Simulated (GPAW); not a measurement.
# Magnetic state of Sr2CoCu2S2O2 from several starts

Wanted: the moments of Sr2CoCu2S2O2 and the energy of each order that was tried.

Calculated with GPAW 26.7.0; PBE with U = 3.5 eV on Co d and U = 6 eV on Cu d; plane waves with GPAW's PAW setups, scalar-relativistic.

**1. The starting structure**

The structure is tetragonal, space group I4/mmm (No. 139). The conventional cell has a = 3.991 Å, b = 3.991 Å, c = 17.716 Å, α = 90.00°, β = 90.00°, γ = 90.00°. Nearest to Sr lie 4 O at 2.58 Å and 4 S at 3.15 Å. Nearest to Co lie 4 O at 2.00 Å and 2 S at 3.03 Å. Nearest to Cu lie 4 S at 2.44 Å. Nearest to S lie 4 Cu at 2.44 Å and 1 Co at 3.03 Å and 4 Sr at 3.15 Å. Nearest to O lie 2 Co at 2.00 Å and 4 Sr at 2.58 Å. Farther neighbours and most contacts between anions are not listed.

**2. Order 1, typed as ferro +++**

Parallel moments need no larger cell; this start tests for a ferromagnetic state only. A Hubbard U of customary size acts on the open shell; it was not fitted to this crystal.

order1.py

```python
import json
import numpy as np
from ase import Atoms
from ase.parallel import paropen, parprint
from gpaw import GPAW

atoms = Atoms(['Sr', 'Sr', 'Co', 'Cu', 'Cu', 'S', 'S', 'O', 'O'],
    cell=[[-1.995645, 1.995645, 8.857775],
         [1.995645, -1.995645, 8.857775],
         [1.995645, 1.995645, -8.857775]],
    scaled_positions=[[0.592329, 0.592329, 0.0],
         [0.407671, 0.407671, 0.0],
         [0.0, 0.0, 0.0],
         [0.25, 0.75, 0.5],
         [0.75, 0.25, 0.5],
         [0.171187, 0.171187, 0.0],
         [0.828813, 0.828813, 0.0],
         [0.0, 0.5, 0.5],
         [0.5, 0.0, 0.5]],
    pbc=True,
    magmoms=[0.0, 0.0, 3.0, 1.0, 1.0, 0.0, 0.0, 0.0, 0.0])
atoms.calc = GPAW(mode={'name': 'pw', 'ecut': 700},
    xc='PBE',
    kpts={'size': (8, 8, 8), 'gamma': True},
    occupations={'name': 'fermi-dirac', 'width': 0.05},
    convergence={'density': 1e-05, 'energy': 1e-05},
    maxiter=200,
    setups={'Co': ':d,3.5', 'Cu': ':d,6.0'},
    symmetry={'tolerance': 1e-4},
    txt='order1.txt')
e = atoms.get_potential_energy(force_consistent=True)
res = {'free_energy': e, 'energy_sigma0': atoms.get_potential_energy(), 'fermi_energy': atoms.calc.get_fermi_level()}
res['moments'] = atoms.get_magnetic_moments().tolist()
res['total'] = atoms.get_magnetic_moment()
parprint('site moments (muB):', np.round(res['moments'], 3))
parprint(f"total moment: {res['total']:.3f} muB")
parprint(f'free energy: {e:.6f} eV')
atoms.calc.write('order1.gpw')
with paropen('results.json', 'w') as f:
    json.dump(res, f)
```

The run is started by

```bash
$ OMP_NUM_THREADS=1 mpirun -n 4 gpaw python order1.py > order1.log
```

The program printed:

```text
UserWarning: The angles between your unit-cell vectors are 155.2, 155.2 and 35.3 degrees.  Results may be wrong!  Please Niggli-reduce your unit-cell so that the angles are closer to 90 degrees:

  from ase.build import niggli_reduce
  niggli_reduce(atoms)

UserWarning: The angles between your unit-cell vectors are 155.2, 155.2 and 35.3 degrees.  Results may be wrong!  Please Niggli-reduce your unit-cell so that the angles are closer to 90 degrees:

  from ase.build import niggli_reduce
  niggli_reduce(atoms)

UserWarning: The angles between your unit-cell vectors are 155.2, 155.2 and 35.3 degrees.  Results may be wrong!  Please Niggli-reduce your unit-cell so that the angles are closer to 90 degrees:

  from ase.build import niggli_reduce
  niggli_reduce(atoms)

UserWarning: The angles between your unit-cell vectors are 155.2, 155.2 and 35.3 degrees.  Results may be wrong!  Please Niggli-reduce your unit-cell so that the angles are closer to 90 degrees:

  from ase.build import niggli_reduce
  niggli_reduce(atoms)

site moments (muB): [-1.000e-03 -1.000e-03  2.603e+00  6.000e-03  6.000e-03  1.700e-02
  1.700e-02  7.200e-02  7.200e-02]
total moment: 2.996 muB
free energy: -47.997280 eV

--- order1.txt ---
Input parameters:
  mode=PW(ecut=700),
  convergence={'density': 1e-05, 'energy': 1e-05},
  kpts=MonkhorstPack(size=(8, 8, 8), gamma=True),
  maxiter=200,
  occupations=Occupations(name='fermi-dirac', width=0.05),
  setups={'Co': ':d,3.5', 'Cu': ':d,6.0'},
  symmetry=Symmetry(tolerance=0.0001),
  xc=XC(name='PBE')

Diagonalizing LCAO Hamiltonian
Converting LCAO to pw mode

       S

       Sr

       Sr

         Cu

            Cu
       S

         O
       Co   O

Atoms  # Å, Bohr magnetons
|   | symbol |         x |         y |         z |    initial magnetic moments |
|---|--------|-----------|-----------|-----------|-----------------------------|
| 0 |     Sr |  0.000000 | -0.000000 | 10.493434 | ( 0.0000,  0.0000,  0.0000) |
| 1 |     Sr | -0.000000 |  0.000000 |  7.222116 | ( 0.0000,  0.0000,  0.0000) |
| 2 |     Co |  0.000000 |  0.000000 |  0.000000 | ( 0.0000,  0.0000,  3.0000) |
| 3 |     Cu |  1.995645 |  0.000000 |  4.428888 | ( 0.0000,  0.0000,  1.0000) |
| 4 |     Cu | -0.000000 |  1.995645 |  4.428888 | ( 0.0000,  0.0000,  1.0000) |
| 5 |      S | -0.000000 |  0.000000 |  3.032672 | ( 0.0000,  0.0000,  0.0000) |
| 6 |      S | -0.000000 |  0.000000 | 14.682878 | ( 0.0000,  0.0000,  0.0000) |
| 7 |      O |  1.995645 |  0.000000 |  0.000000 | ( 0.0000,  0.0000,  0.0000) |
| 8 |      O |  0.000000 |  1.995645 |  0.000000 | ( 0.0000,  0.0000,  0.0000) |

Unit cell  # Å
| periodic |         x |         y |         z |  lengths |     angles |
|----------|-----------|-----------|-----------|----------|------------|
|      yes | -1.995645 |  1.995645 |  8.857775 | 9.296525 | 155.208170 |
|      yes |  1.995645 | -1.995645 |  8.857775 | 9.296525 | 155.208170 |
|      yes |  1.995645 |  1.995645 | -8.857775 | 9.296525 |  35.345885 |

Number of symmetries: 16

BZ-sampling:
  Number of BZ points: 512
  Number of IBZ points: 59

  Monkhorst-Pack size: [8, 8, 8]
  Monkhorst-Pack shift: [0.0625, 0.0625, 0.0625]

K-points  # in reciprocal-cell coordinates
|     |                                coordinates |     weight |
|-----|--------------------------------------------|------------|
|   0 | (  0.00000000,   0.00000000,   0.00000000) | 0.00195312 |
|   1 | (  0.12500000,  -0.12500000,   0.00000000) | 0.00781250 |
|   2 | (  0.12500000,  -0.12500000,   0.12500000) | 0.00781250 |
|   3 | (  0.12500000,   0.00000000,   0.00000000) | 0.01562500 |
|   4 | (  0.12500000,   0.12500000,  -0.12500000) | 0.00390625 |
|   5 | (  0.25000000,  -0.25000000,   0.00000000) | 0.00781250 |
|   6 | (  0.25000000,  -0.25000000,   0.12500000) | 0.01562500 |
|   7 | (  0.25000000,  -0.25000000,   0.25000000) | 0.00781250 |
|   8 | (  0.25000000,  -0.12500000,   0.00000000) | 0.03125000 |
|   9 | (  0.25000000,  -0.12500000,   0.12500000) | 0.01562500 |
| ... |                                            |            |
|  58 | (  0.50000000,   0.50000000,   0.50000000) | 0.00195312 |

Plane wave coefficients: 5962
Cutoff: 700.0 eV

Spin-components: 2 (collinear spins)
Bands:           52
Projectors:      48
Spin-degeneracy: 1
Datatype:        complex128

Parallelization:
  kpt:    4
  domain: 1
  band:   1

Density:
  Valence electrons: 75.0
  Components: 2
  Grid points: [60 60 60]
  Charge: 0.0  # |e|

Potential:
  Grid points: [60 60 60]

species:
  Sr:
    name:    Strontium
    Z:       38.0
    valence: 10
    core:    28
    charge:  0.0  # [|e|]
    compensation charges:
      type: gauss
      rc: 0.40  # [Å]
      lmax: 2
    cutoffs:
      filter: 2.39  # [Å]
      core: 1.85  # [Å]
    projectors
    | kind |    occ | energy [eV] | rcut [Å] |
    |------|--------|-------------|----------|
    |   4s |  2.000 |     -40.883 |    1.291 |
    |   5s |  2.000 |      -3.525 |    1.291 |
    |   4p |  6.000 |     -22.826 |    1.291 |
    |    p |        |       4.386 |    1.291 |
    |    d |        |       0.000 |    1.254 |

    Using partial waves for Sr as LCAO basis

  Co:
    name:    Cobalt
    Z:       27.0
    valence: 9
    core:    18
    charge:  0.0  # [|e|]
    Hubbard: {U: 3.5,  # eV
              l: 2,
              scale: True}
    compensation charges:
      type: gauss
      rc: 0.32  # [Å]
      lmax: 2
    cutoffs:
      filter: 1.87  # [Å]
      core: 2.55  # [Å]
    projectors
    | kind |    occ | energy [eV] | rcut [Å] |
    |------|--------|-------------|----------|
    |   4s |  2.000 |      -5.469 |    1.005 |
    |   4p |  0.000 |      -1.277 |    1.058 |
    |   3d |  7.000 |      -8.205 |    1.005 |
    |    s |        |      21.742 |    1.005 |
    |    p |        |      25.934 |    1.058 |
    |    d |        |      19.007 |    1.005 |

    Using partial waves for Co as LCAO basis

  Cu:
    name:    Copper
    Z:       29.0
    valence: 11
    core:    18
    charge:  0.0  # [|e|]
    Hubbard: {U: 6.0,  # eV
              l: 2,
              scale: True}
    compensation charges:
      type: gauss
      rc: 0.33  # [Å]
      lmax: 2
    cutoffs:
      filter: 2.06  # [Å]
      core: 2.43  # [Å]
    projectors
    | kind |    occ | energy [eV] | rcut [Å] |
    |------|--------|-------------|----------|
    |   4s |  1.000 |      -4.609 |    1.164 |
    |   4p |  0.000 |      -0.698 |    1.164 |
    |   3d | 10.000 |      -5.039 |    1.058 |
    |    s |        |      22.603 |    1.164 |
    |    p |        |      26.513 |    1.164 |
    |    d |        |      22.172 |    1.058 |

    Using partial waves for Cu as LCAO basis

  S:
    name:    Sulfur
    Z:       16.0
    valence: 6
    core:    10
    charge:  0.0  # [|e|]
    compensation charges:
      type: gauss
      rc: 0.24  # [Å]
      lmax: 2
    cutoffs:
      filter: 1.77  # [Å]
      core: 1.66  # [Å]
    projectors
    | kind |    occ | energy [eV] | rcut [Å] |
    |------|--------|-------------|----------|
    |   3s |  2.000 |     -17.254 |    0.974 |
    |   3p |  4.000 |      -7.008 |    0.979 |
    |    s |        |       9.957 |    0.974 |
    |    p |        |      20.203 |    0.979 |
    |    d |        |       0.000 |    0.900 |

    Using partial waves for S as LCAO basis

  O:
    name:    Oxygen
    Z:       8.0
    valence: 6
    core:    2
    charge:  0.0  # [|e|]
    compensation charges:
      type: gauss
      rc: 0.21  # [Å]
      lmax: 2
    cutoffs:
      filter: 1.17  # [Å]
      core: 0.83  # [Å]
    projectors
    | kind |    occ | energy [eV] | rcut [Å] |
    |------|--------|-------------|----------|
    |   2s |  2.000 |     -23.961 |    0.688 |
    |   2p |  4.000 |      -9.029 |    0.598 |
    |    s |        |       3.251 |    0.688 |
    |    p |        |      18.182 |    0.598 |
    |    d |        |       0.000 |    0.619 |

    Using partial waves for O as LCAO basis

Reference energy: -326736.098001  # eV

eigensolver:
  PPCG
  Converge bands: occupied
  niter=2

density mixing:
  MSR1-Mixer
  Pratt-step length: 0.05
  Maximum mixing coefficient: 0.75
  Old densities: 10
  SVD Regularization: 0.005
  Good broyden scale: 1.0
  Trust region scale: 1.0
  Backstep threshold: 4.0
  History deletion threshold: 6.0
  Fourier metric: weight=20.0, sigma=0.015

occupation numbers:
  Fermi-Dirac:
    width: 0.0500  # eV

poisson solver:
  ecut: 5600.0  # eV

xc functional:
  name: PBE with 2 nearest neighbor stencil

convergence criteria:
- Maximum integral of absolute [dens]ity change: 1e-05 electrons / valence electron
- Maximum [total energy] change in last 3 cyles: 1e-05 eV / valence electron
- Maximum integral of absolute [eigenst]ate change: 4e-08 eV^2 / valence electron
maximum number of iterations: 200

SCF iterations
|iter     |      energy | eigst |  dens |  magmom |
|---------|-------------|-------|-------|---------|
|iter:   1|       0s |  -49.385304 | +0.30 |       |  +4.9934|
|iter:   2|      57s |  -48.207570 | -1.00 | -0.96 |  +4.8826|
|iter:   3|     115s |  -46.920747 | -1.30 | -1.05 |  +4.6349|
|iter:   4|     172s |  -46.723232 | -1.07 | -1.15 |  +4.2078|
|iter:   5|     230s |  -46.880664 | -2.24 | -1.28 |  +3.9753|
|iter:   6|     288s |  -47.501758 | -2.12 | -1.37 |  +3.3673|
|iter:   7|     345s |  -47.919879 | -2.31 | -1.65 |  +2.8478|
|iter:   8|     403s |  -47.973743 | -2.83 | -2.10 |  +2.8331|
|iter:   9|     461s |  -47.996029 | -3.34 | -2.33 |  +2.9241|
|iter:  10|     520s |  -47.997047 | -4.20 | -2.67 |  +2.9700|
|iter:  11|     583s |  -47.997191 | -4.79 | -2.97 |  +2.9855|
|iter:  12|     643s |  -47.997109c| -4.30 | -3.16 |  +3.0103|
|iter:  13|     709s |  -47.997043c| -5.20 | -3.23 |  +2.9993|
|iter:  14|     774s |  -47.997050c| -6.38 | -3.81 |  +2.9960|
|iter:  15|     832s |  -47.997050c| -7.18 | -4.19 |  +2.9958|
|iter:  16|     876s |  -47.997050c| -7.67c| -4.62 |  +2.9960|
|iter:  17|     904s |  -47.997050c| -7.97c| -5.11c|  +2.9960|

Converged in 17 steps
Energy contributions relative to reference atoms: (reference = -326736.098001)

Energy contributions:
  Kinetic:         111.570944
  Coulomb:         -96.314105
  Zero:             -0.283302
  External:          0.000000
  Xc:              -62.970359
  Entropy:          -0.000459
  Spinorbit:         0.000000
  ----------------------------
  Free energy:     -47.997280
  Extrapolated:    -47.997050

dipole moment: (-33.745146, -33.745146, 52.976253)  # |e|*Ang

Total magnetic moment: (0.000000, 0.000000, 2.995976)

Local magnetic moments
|        x |        y |         z |
|----------|----------|-----------|
| 0.000000 | 0.000000 | -0.001081 |  # Sr   0
| 0.000000 | 0.000000 | -0.001081 |  # Sr   1
| 0.000000 | 0.000000 |  2.602764 |  # Co   2
| 0.000000 | 0.000000 |  0.005932 |  # Cu   3
| 0.000000 | 0.000000 |  0.005932 |  # Cu   4
| 0.000000 | 0.000000 |  0.016848 |  # S    5
| 0.000000 | 0.000000 |  0.016848 |  # S    6
| 0.000000 | 0.000000 |  0.071704 |  # O    7
| 0.000000 | 0.000000 |  0.071704 |  # O    8

Fermi level: 8.414
Eigenvalues  # (at kpt = [0.000, 0.000, 0.000])
| band index |      eig [eV] | occ [0-1] |      eig [eV] | occ [0-1] |
|------------|---------------|-----------|---------------|-----------|
|          0 |       -27.066 |     1.000 |       -27.067 |     1.000 |
|        ... |               |           |               |           |
|         30 |         4.454 |     1.000 |         5.335 |     1.000 |
|         31 |         4.605 |     1.000 |         5.416 |     1.000 |
|         32 |         4.848 |     1.000 |         5.416 |     1.000 |
|         33 |         4.848 |     1.000 |         6.365 |     1.000 |
|         34 |         5.226 |     1.000 |         6.587 |     1.000 |
|         35 |         5.226 |     1.000 |         6.587 |     1.000 |
|         36 |         6.326 |     1.000 |         8.359 |     0.750 |
|         37 |         6.565 |     1.000 |         8.729 |     0.002 |
|         38 |         6.565 |     1.000 |         9.689 |     0.000 |
|         39 |         8.741 |     0.001 |         9.851 |     0.000 |
|         40 |         9.815 |     0.000 |         9.921 |     0.000 |
|         41 |         9.901 |     0.000 |         9.998 |     0.000 |
|         42 |         9.988 |     0.000 |        10.258 |     0.000 |
|         43 |        10.933 |     0.000 |        11.593 |     0.000 |
|         44 |        12.687 |     0.000 |        13.153 |     0.000 |
|         45 |        13.187 |     0.000 |        13.245 |     0.000 |
|        ... |               |           |               |           |
|         51 |        14.550 |     0.000 |        14.574 |     0.000 |

No gap
No difference between direct/indirect transitions
```

It took 17 min on 4 MPI ranks of Arm Neoverse V1, shared host; peak memory 3.8 GiB; 66 min of CPU time.

The program warns that the cell vectors are strongly skewed. A reduced cell would be the safer input.

Spin moment in the augmentation sphere by atom:

```
atom  spin moment in the augmentation sphere (μB)
 Sr1                                         0.00
 Sr2                                         0.00
 Co3                                         2.60
 Cu4                                         0.01
 Cu5                                         0.01
  S6                                         0.02
  S7                                         0.02
  O8                                         0.07
  O9                                         0.07
```

Read from the output:

```
magnetization : 2.996 μB
final state   : ferromagnetic
```

The moments seeded on 2 Cu atoms fell under 0.15 μB.

After 17 cycles the largest moment stands at 2.60 μB.

(Continued in part 2 of 2.)

[Logs and program files are shortened in this print: banners, set-up blocks, solver, clock and traceback lines can be left out without a mark of their own.]

[Logs are printed without paths, hosts, clocks, repeated set-up lines and the standing remarks that a program may print on its own settings, such as how far it seeks lower states.]

[Hosts, paths, dates, database ids (printed as entryN), source tags and the programs' standing remarks are cut or masked in the printed files.]

[Where a cell is said to come from a database of computed structures, the database is the Materials Project.]
